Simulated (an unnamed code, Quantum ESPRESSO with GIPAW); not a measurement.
## CaCl2 (Hydrophilite): NMR parameters from first principles

The task is to compute NMR shifts of CaCl2 (Hydrophilite) site by site and to simulate its spectra.

Main program and level: Quantum ESPRESSO with GIPAW 8.0dev (patched build); DFT, PBEsol, plane-wave PAW (pslibrary 1.0.0 recipes), scalar-relativistic, GIPAW; a patched development version of the program.

## Step 1: Starting point

It takes space group Pnnm (No. 58, orthorhombic). Conventional cell: a = 6.240 Å, b = 6.430 Å, c = 4.200 Å, α = 90.00°, β = 90.00°, γ = 90.00°. Nearest to Ca lie 6 Cl at 2.74 Å. Nearest to Cl lie 3 Ca at 2.74 Å. Farther neighbours and most contacts between anions are not listed.

The cell is an entry of the Crystallography Open Database; it need not be the form that is stable at ambient conditions.

This structure had its atoms relaxed beforehand (DFT, PBEsol, plane-wave PAW, default files (PAW set soft_2), scalar-relativistic, the unnamed code), starting from the database entry, since shieldings follow bond lengths closely.

## Step 2: Self-consistent run

First the ground state. The response equations take the occupied wavefunctions as exact, so conv_thr is set much tighter than for an energy. No empty states are asked for: the response is solved without them. The mesh has a spacing of 0.38 Å⁻¹ at most. The PAW files were made with ld1.x from the pslibrary 1.0.0 recipes, with GIPAW reconstruction switched on.

scf.in reads:

```
&control
  calculation = 'scf'
  prefix = 'x'
  outdir = './tmp/'
  pseudo_dir = './'
/
&system
  ibrav = 0
  nat = 6
  ntyp = 2
  ecutwfc = 55
  ecutrho = 330
  nbnd = 24
/
&electrons
  conv_thr = 1.0d-10
  mixing_beta = 0.7
  electron_maxstep = 100
/
ATOMIC_SPECIES
  Ca 40.078 Ca.pbesol-spn-kjpaw_psl.1.0.0-gipaw.UPF
  Cl 35.450 Cl.pbesol-n-kjpaw_psl.1.0.0-gipaw.UPF
CELL_PARAMETERS angstrom
  6.24000000 0.00000000 0.00000000
  0.00000000 6.43000000 0.00000000
  0.00000000 0.00000000 4.20000000
ATOMIC_POSITIONS crystal
  Ca 0.50000000 0.50000000 0.50000000
  Ca -0.00000000 -0.00000000 0.00000000
  Cl 0.21835475 0.82719438 0.50000000
  Cl 0.78164525 0.17280562 0.50000000
  Cl 0.71835475 0.67280562 0.00000000
  Cl 0.28164525 0.32719438 0.00000000
K_POINTS automatic
  3 3 4 0 0 0
```

Run with:

```bash
mpirun -np 4 pw.x -nk 4 -in scf.in > scf.out
```

What it wrote:

```text
using ibrav=0 with symmetry is DISCOURAGED, use correct ibrav instead

     bravais-lattice index     =            0
     lattice parameter (alat)  =      11.7919  a.u.
     unit-cell volume          =    1137.2121 (a.u.)^3
     number of atoms/cell      =            6
     number of atomic types    =            2
     number of electrons       =        48.00
     number of Kohn-Sham states=           24
     kinetic-energy cutoff     =      55.0000  Ry
     charge density cutoff     =     330.0000  Ry
     scf convergence threshold =      1.0E-10
     mixing beta               =       0.7000
     number of iterations used =            8  plain     mixing
     Exchange-correlation= SLA-PW-PSX-PSC
                           (   1   4  10   8   0   0   0)
[...]
Ca               10.00    40.07800     Ca( 1.00)
     Cl                7.00    35.45000     Cl( 1.00)

      8 Sym. Ops., with inversion, found ( 4 have fractional translation)
[...]
number of k points=    12
[...]
Dense  grid:   114939 G-vectors     FFT dimensions: (  72,  72,  48)

     Smooth grid:    62679 G-vectors     FFT dimensions: (  60,  60,  40)

     Check: negative core charge=   -0.000001

     Initial potential from superposition of free atoms

     starting charge      47.9908, renormalised to      48.0000
     Starting wfcs are   32 randomized atomic wfcs

     Self-consistent Calculation

     iteration #  1     ecut=    55.00 Ry     beta= 0.70
     Davidson diagonalization with overlap
     ethr =  1.00E-02,  avg # of iterations =  2.0

     Threshold (ethr) on eigenvalues was too large:
     Diagonalizing with lowered threshold

     Davidson diagonalization with overlap
     ethr =  4.55E-04,  avg # of iterations =  6.8

     total energy              =    -576.23744016 Ry
     estimated scf accuracy    <       0.14133856 Ry

     iteration #  2     ecut=    55.00 Ry     beta= 0.70
     Davidson diagonalization with overlap
     ethr =  2.94E-04,  avg # of iterations =  5.1

     total energy              =    -576.29313773 Ry
     estimated scf accuracy    <       0.03058416 Ry

     iteration #  3     ecut=    55.00 Ry     beta= 0.70
[...]
total energy              =    -576.29946315 Ry
     estimated scf accuracy    <       0.00301911 Ry

[...]
total energy              =    -576.30357621 Ry
[...]
iteration # 14     ecut=    55.00 Ry     beta= 0.70
     Davidson diagonalization with overlap
     ethr =  6.18E-13,  avg # of iterations =  7.2

     total energy              =    -576.30357621 Ry
     estimated scf accuracy    <          1.4E-10 Ry

     iteration # 15     ecut=    55.00 Ry     beta= 0.70
     Davidson diagonalization with overlap
     ethr =  2.92E-13,  avg # of iterations =  6.8

     End of self-consistent calculation
     [one-electron energies left out]

!    total energy              =    -576.30357621 Ry
     total all-electron energy =     -6405.742545 Ry
     estimated scf accuracy    <          1.2E-11 Ry

     The total energy is the sum of the following terms:
     one-electron contribution =     -99.97381440 Ry
     hartree contribution      =      66.67718972 Ry
     xc contribution           =     -67.05018085 Ry
     ewald contribution        =    -182.61821055 Ry
     one-center paw contrib.   =    -293.33856012 Ry

     convergence has been achieved in  15 iterations
[...]
JOB DONE.
```

It converged in 15 cycles to an estimated accuracy of 1e-11 Ry, on 12 irreducible k-points.

## Step 3: Magnetic response

The job finds the current that a weak uniform field induces (applied as a long wave, q_gipaw) and the field that this current makes at each nucleus. On atoms with p or d valence electrons much of the paramagnetic part arises close to the nucleus, where the PAW partial waves rebuild the true states. pawproj makes the reconstruction use the PAW data sets' own projectors.

nmr.in reads:

```
&inputgipaw
  job = 'nmr'
  prefix = 'x'
  tmp_dir = './tmp/'
  restart_mode = 'from_scratch'
  verbosity = 'low'
  q_gipaw = 0.01
  spline_ps = .true.
  conv_threshold = 1.0d-14
  use_nmr_macroscopic_shape = .false.
  pawproj(1) = .true.
  pawproj(2) = .true.
/
```

Run with:

```bash
mpirun -np 4 gipaw.x -in nmr.in > nmr.out
```

What it wrote:

```text
[banner, memory and clock lines left out]
[a note of our patched build left out]

     Parallelizing q-star over 1 images

     IMPORTANT: XC functional enforced from input :
     Exchange-correlation= PBESOL
                           (   1   4  10   8   0   0   0)
     Any further DFT definition will be discarded
     Please, verify this is what you really want

     Check: negative core charge=   -0.000001
[...]
projs nearly linearly dependent: l=0  n1,n2= 1, 2  s=  0.99168239
[...]
alpha_pv=     76.3843 eV

     spline_ps is .false., expect some extrapolation errors

     q-space interpolation up to    66.00 Rydberg

     GIPAW job: nmr
     NMR macroscopic correction: no
[...]
Computing the magnetic susceptibility     isolve=0    ethr=  0.1000E-13
     Starting from scratch
     k-point #    1 of    12      pool #  1
[...]
End of magnetic susceptibility calculation

     f-sum rule (1st term):
           -51.4394          0.0000          0.0000
             0.0000        -51.4395          0.0000
             0.0000          0.0000        -51.4556

     f-sum rule (2nd term):
            -1.1345          0.0000          0.0000
             0.0000         -1.1339          0.0000
             0.0000          0.0000         -1.1354

     f-sum rule (should be   -52.5732):
           -52.5739          0.0000          0.0000
             0.0000        -52.5734          0.0000
             0.0000          0.0000        -52.5910

[... susceptibilities left out ...]
     Contributions to the NMR chemical shifts: -------------------------------

     Macroscopic shape contribution in ppm:                    0.00
             0.0000          0.0000          0.0000
             0.0000          0.0000          0.0000
             0.0000          0.0000          0.0000

     Core contribution in ppm:

     Atom  1  Ca  pos: (  0.500000  0.515224  0.336538)  core sigma:        1264.01
     Atom  2  Ca  pos: (  0.000000  0.000000  0.000000)  core sigma:        1264.01
     Atom  3  Cl  pos: (  0.218355  0.852381  0.336538)  core sigma:        1049.87
     Atom  4  Cl  pos: (  0.781645  0.178067  0.336538)  core sigma:        1049.87
     Atom  5  Cl  pos: (  0.718355  0.693292  0.000000)  core sigma:        1049.87
     Atom  6  Cl  pos: (  0.281645  0.337157  0.000000)  core sigma:        1049.87

     Bare contribution in ppm:

     Atom  1  Ca  pos: (  0.500000  0.515224  0.336538)  bare sigma:          85.76
[...]
Atom  2  Ca  pos: (  0.000000  0.000000  0.000000)  bare sigma:          85.76
[...]
Atom  3  Cl  pos: (  0.218355  0.852381  0.336538)  bare sigma:          63.31
[...]
Atom  4  Cl  pos: (  0.781645  0.178067  0.336538)  bare sigma:          63.31
[...]
Atom  5  Cl  pos: (  0.718355  0.693292  0.000000)  bare sigma:          63.31
[...]
Atom  6  Cl  pos: (  0.281645  0.337157  0.000000)  bare sigma:          63.31
[...]
Diamagnetic contribution in ppm:

     Atom  1  Ca  pos: (  0.500000  0.515224  0.336538)  dia sigma:          -3.48
[...]
Atom  2  Ca  pos: (  0.000000  0.000000  0.000000)  dia sigma:          -3.48
[...]
Atom  3  Cl  pos: (  0.218355  0.852381  0.336538)  dia sigma:          -7.92
[...]
Atom  4  Cl  pos: (  0.781645  0.178067  0.336538)  dia sigma:          -7.92
[...]
Atom  5  Cl  pos: (  0.718355  0.693292  0.000000)  dia sigma:          -7.92
[...]
Atom  6  Cl  pos: (  0.281645  0.337157  0.000000)  dia sigma:          -7.92
[...]
Paramagnetic contribution in ppm:

     Atom  1  Ca  pos: (  0.500000  0.515224  0.336538)  para sigma:        -597.25
[...]
Atom  2  Ca  pos: (  0.000000  0.000000  0.000000)  para sigma:        -597.25
[...]
Atom  3  Cl  pos: (  0.218355  0.852381  0.336538)  para sigma:        -529.81
[...]
Atom  4  Cl  pos: (  0.781645  0.178067  0.336538)  para sigma:        -529.81
[...]
Atom  5  Cl  pos: (  0.718355  0.693292  0.000000)  para sigma:        -529.81
[...]
Atom  6  Cl  pos: (  0.281645  0.337157  0.000000)  para sigma:        -529.81
[...]
Paramagnetic US occ-occ contribution in ppm:

     Atom  1  Ca  pos: (  0.500000  0.515224  0.336538)  para_oo sigma:          -1.21
[...]
Atom  2  Ca  pos: (  0.000000  0.000000  0.000000)  para_oo sigma:          -1.21
[...]
Atom  3  Cl  pos: (  0.218355  0.852381  0.336538)  para_oo sigma:           1.62
[...]
Atom  4  Cl  pos: (  0.781645  0.178067  0.336538)  para_oo sigma:           1.62
[...]
Atom  5  Cl  pos: (  0.718355  0.693292  0.000000)  para_oo sigma:           1.62
[...]
Atom  6  Cl  pos: (  0.281645  0.337157  0.000000)  para_oo sigma:           1.62
[...]
Paramagnetic US L_R Q_R contribution in ppm:

     Atom  1  Ca  pos: (  0.500000  0.515224  0.336538)  para_lq sigma:         278.31
[...]
Atom  2  Ca  pos: (  0.000000  0.000000  0.000000)  para_lq sigma:         278.31
[...]
Atom  3  Cl  pos: (  0.218355  0.852381  0.336538)  para_lq sigma:         148.18
[...]
Atom  4  Cl  pos: (  0.781645  0.178067  0.336538)  para_lq sigma:         148.18
[...]
Atom  5  Cl  pos: (  0.718355  0.693292  0.000000)  para_lq sigma:         148.18
[...]
Atom  6  Cl  pos: (  0.281645  0.337157  0.000000)  para_lq sigma:         148.18
[...]
Total NMR chemical shifts in ppm: ---------------------------------------
     (adopting the Simpson convention for anisotropy and asymmetry)-----------

     Atom  1  Ca  pos: (  0.500000  0.515224  0.336538)  Total sigma:        1026.14
          1016.2358        -19.3691         -0.0000
           -17.8307       1019.8964          0.0000
            -0.0000         -0.0000       1042.2860

     Ca      1    anisotropy:    -40.14    eta:    0.2066
[...]
Atom  2  Ca  pos: (  0.000000  0.000000  0.000000)  Total sigma:        1026.14
[... its tensor is left out ...]
     Atom  3  Cl  pos: (  0.218355  0.852381  0.336538)  Total sigma:         725.25
           726.2543        -95.5988          0.0000
           -94.4813        726.5354          0.0000
             0.0000          0.0000        722.9492

     Cl      3    anisotropy:    144.28    eta:    0.9522
[...]
Atom  4  Cl  pos: (  0.781645  0.178067  0.336538)  Total sigma:         725.25
[... its tensor is left out ...]
     Atom  5  Cl  pos: (  0.718355  0.693292  0.000000)  Total sigma:         725.25
[... its tensor is left out ...]
     Atom  6  Cl  pos: (  0.281645  0.337157  0.000000)  Total sigma:         725.25
[... its tensor is left out ...]
```

The f-sum rule is met to 0.018 of 52.6 (0.03 %). Converged shieldings require that this miss be small, but a small miss does not prove them.

From the symmetric part of each tensor, with principal values σ11 ≤ σ22 ≤ σ33: σ_iso is their mean, the span is σ33 − σ11 and the skew 3(σ_iso − σ22)/span. (gipaw.x prints an anisotropy in another convention.)

```
site  atom no.  atoms in cell  σ_iso (ppm)  span (ppm)   skew
  Ca         1              2         1026          43  -0.74
  Cl         3              4        725.2       190.1   0.04
```

The macroscopic shape term is switched off. For a spherical sample the valence susceptibility of this run would add about 9 ppm to every site, a rough estimate, since the susceptibility converges slowly and lacks part of the PAW terms. Differences within the crystal don't depend on it, but shieldings of different compounds can't be compared to better than a few ppm without it.

In this run the largest span is that of Cl (site symmetry m), with principal values 631.4, 722.9 and 821.4 ppm.

How the isotropic values are made up (ppm). The core part is that of the free atom's core; bare is the current of the smooth valence states; the last two are what the PAW spheres add to the diamagnetic and the paramagnetic current:

```csv
site,core,bare,"reconstruction, dia","reconstruction, para"
Ca,1264.0,85.8,-3.5,-320.2
Cl,1049.9,63.3,-7.9,-380.0
```

## Step 4: Electric field gradients

43Ca and 35Cl have a quadrupole moment, which couples to the field gradient and broadens the lines. The gradient is a property of the ground-state density and needs no response; it is taken from a second code that counts the whole PAW charge. C_Q = eQV_zz/h, with Q = -0.0408 barn for 43Ca, -0.08112 barn for 35Cl.

This step: DFT, PBEsol, plane-wave PAW, default files (PAW set soft_2), scalar-relativistic, field gradients (unnamed code), on the same atoms.

input.yaml reads:

```yaml
crystal:
  lattice:
    - [6.24, 0.0, 0.0]
    - [0.0, 6.43, 0.0]
    - [0.0, 0.0, 4.2]
  atoms:
    - { symbol: Ca, position: [0.5, 0.5, 0.5] }
    - { symbol: Ca, position: [0.0, 0.0, 0.0] }
    - { symbol: Cl, position: [0.2183547453, 0.8271943787, 0.5] }
    - { symbol: Cl, position: [0.7816452547, 0.1728056213, 0.5] }
    - { symbol: Cl, position: [0.7183547453, 0.6728056213, 0.0] }
    - { symbol: Cl, position: [0.2816452547, 0.3271943787, 0.0] }
kpoints:
  mp_grid: { grid: [3, 3, 4] }
scf:
  occupations: { method: fixed }
hamiltonian:
  xc: pbesol
output:
  forces: false
  stress: false
  efg: { quadrupole_moments_barn: { Ca: -0.0408, Cl: -0.08112 } }
  write_density: true
  write_potential: true
  elf: true
  volumetric_format: npy
```

Run with:

```bash
dft run input.yaml --threads 4 --pin off --max-ram 8192MiB --backend cpu --events-out ev --progress --plain --runs-dir out
```

What it wrote:

```text
[... set-up, SCF cycles and energies left out ...]
--- PAW observables at the nuclei: V_zz in 10²¹ V/m², potentials from the cell's mean, atoms counted from 1 ---
  atom   1  Ca V_zz =    -0.889847   η = 0.8894   by run symmetry: allowed   C_q = +0.8779 MHz
  atom   2  Ca V_zz =    -0.889847   η = 0.8894   by run symmetry: allowed   C_q = +0.8779 MHz
  atom   3  Cl V_zz =    -5.199384   η = 0.4001   by run symmetry: allowed   C_q = +10.1985 MHz
  atom   4  Cl V_zz =    -5.199384   η = 0.4001   by run symmetry: allowed   C_q = +10.1985 MHz
  atom   5  Cl V_zz =    -5.199384   η = 0.4001   by run symmetry: allowed   C_q = +10.1985 MHz
  atom   6  Cl V_zz =    -5.199384   η = 0.4001   by run symmetry: allowed   C_q = +10.1985 MHz
--- Band table (eV; the first three rows and the last of 12) ---
  k-point 0: bands = ["-36.5372", "-36.5358", "-17.6984", "-17.6980", "-17.6458", "-17.6457", "-17.6270", "-17.6205", "-11.4139", "-11.0196", "-10.8789", "-10.8671", "-1.1046", "-0.1793", "-0.0813", "0.2452", "0.4137", "0.4477", "0.4571", "0.5535", "1.2012", "1.4936", "1.5175", "1.6499", "6.9865", "7.0792", "7.6052", "7.8635", "8.0181", "8.0247"]
  k-point 1: bands = ["-36.5357", "-36.5347", "-17.6815", "-17.6803", "-17.6730", "-17.6691", "-17.6460", "-17.6449", "-11.2610", "-10.9767", "-10.9142", "-10.9058", "-0.8255", "-0.1153", "0.0651", "0.0809", "0.1899", "0.2547", "0.5184", "0.6555", "0.7343", "1.2591", "1.2980", "1.4322", "7.5715", "7.7755", "7.7906", "7.9030", "8.0129", "8.2112"]
  k-point 2: bands = ["-36.5339", "-36.5339", "-17.7173", "-17.7173", "-17.6595", "-17.6595", "-17.6491", "-17.6491", "-11.0205", "-11.0205", "-10.9473", "-10.9473", "-0.3001", "-0.3001", "-0.1407", "-0.1407", "0.2111", "0.2111", "0.6405", "0.6405", "0.8242", "0.8242", "1.0843", "1.0843", "7.9724", "7.9724", "8.0366", "8.0366", "8.2342", "8.2342"]
  k-point 11: bands = ["-36.5339", "-36.5339", "-17.7246", "-17.7173", "-17.6598", "-17.6523", "-17.6490", "-17.6490", "-11.0217", "-11.0002", "-10.9656", "-10.9450", "-0.6893", "-0.5789", "-0.2104", "-0.1841", "0.2971", "0.4334", "0.5204", "0.6462", "1.0707", "1.1873", "1.2696", "1.2888", "7.4685", "7.6899", "7.8657", "8.3218", "8.4278", "8.6338"]

[the lines on potentials at the nuclei are left out]
```

Run time: 1.5 s. Hardware: 4 threads; peak memory 0.46 GiB; 4.5 s of CPU time.

(Continued in part 2 of 2.)

[Banner, clock, file and message-heading lines were taken out of the pw.x and gipaw.x logs.]

[Logs are printed without paths, hosts, clocks, repeated set-up lines and the standing remarks that a program may print on its own settings, such as how far it seeks lower states.]

[Hosts, paths, dates, database ids (printed as entryN), source tags and the programs' standing remarks are cut or masked in the printed files.]

[Where no reference line passes its bar on scatter, no shift is given, so a measured shift of this compound may stand uncompared.]
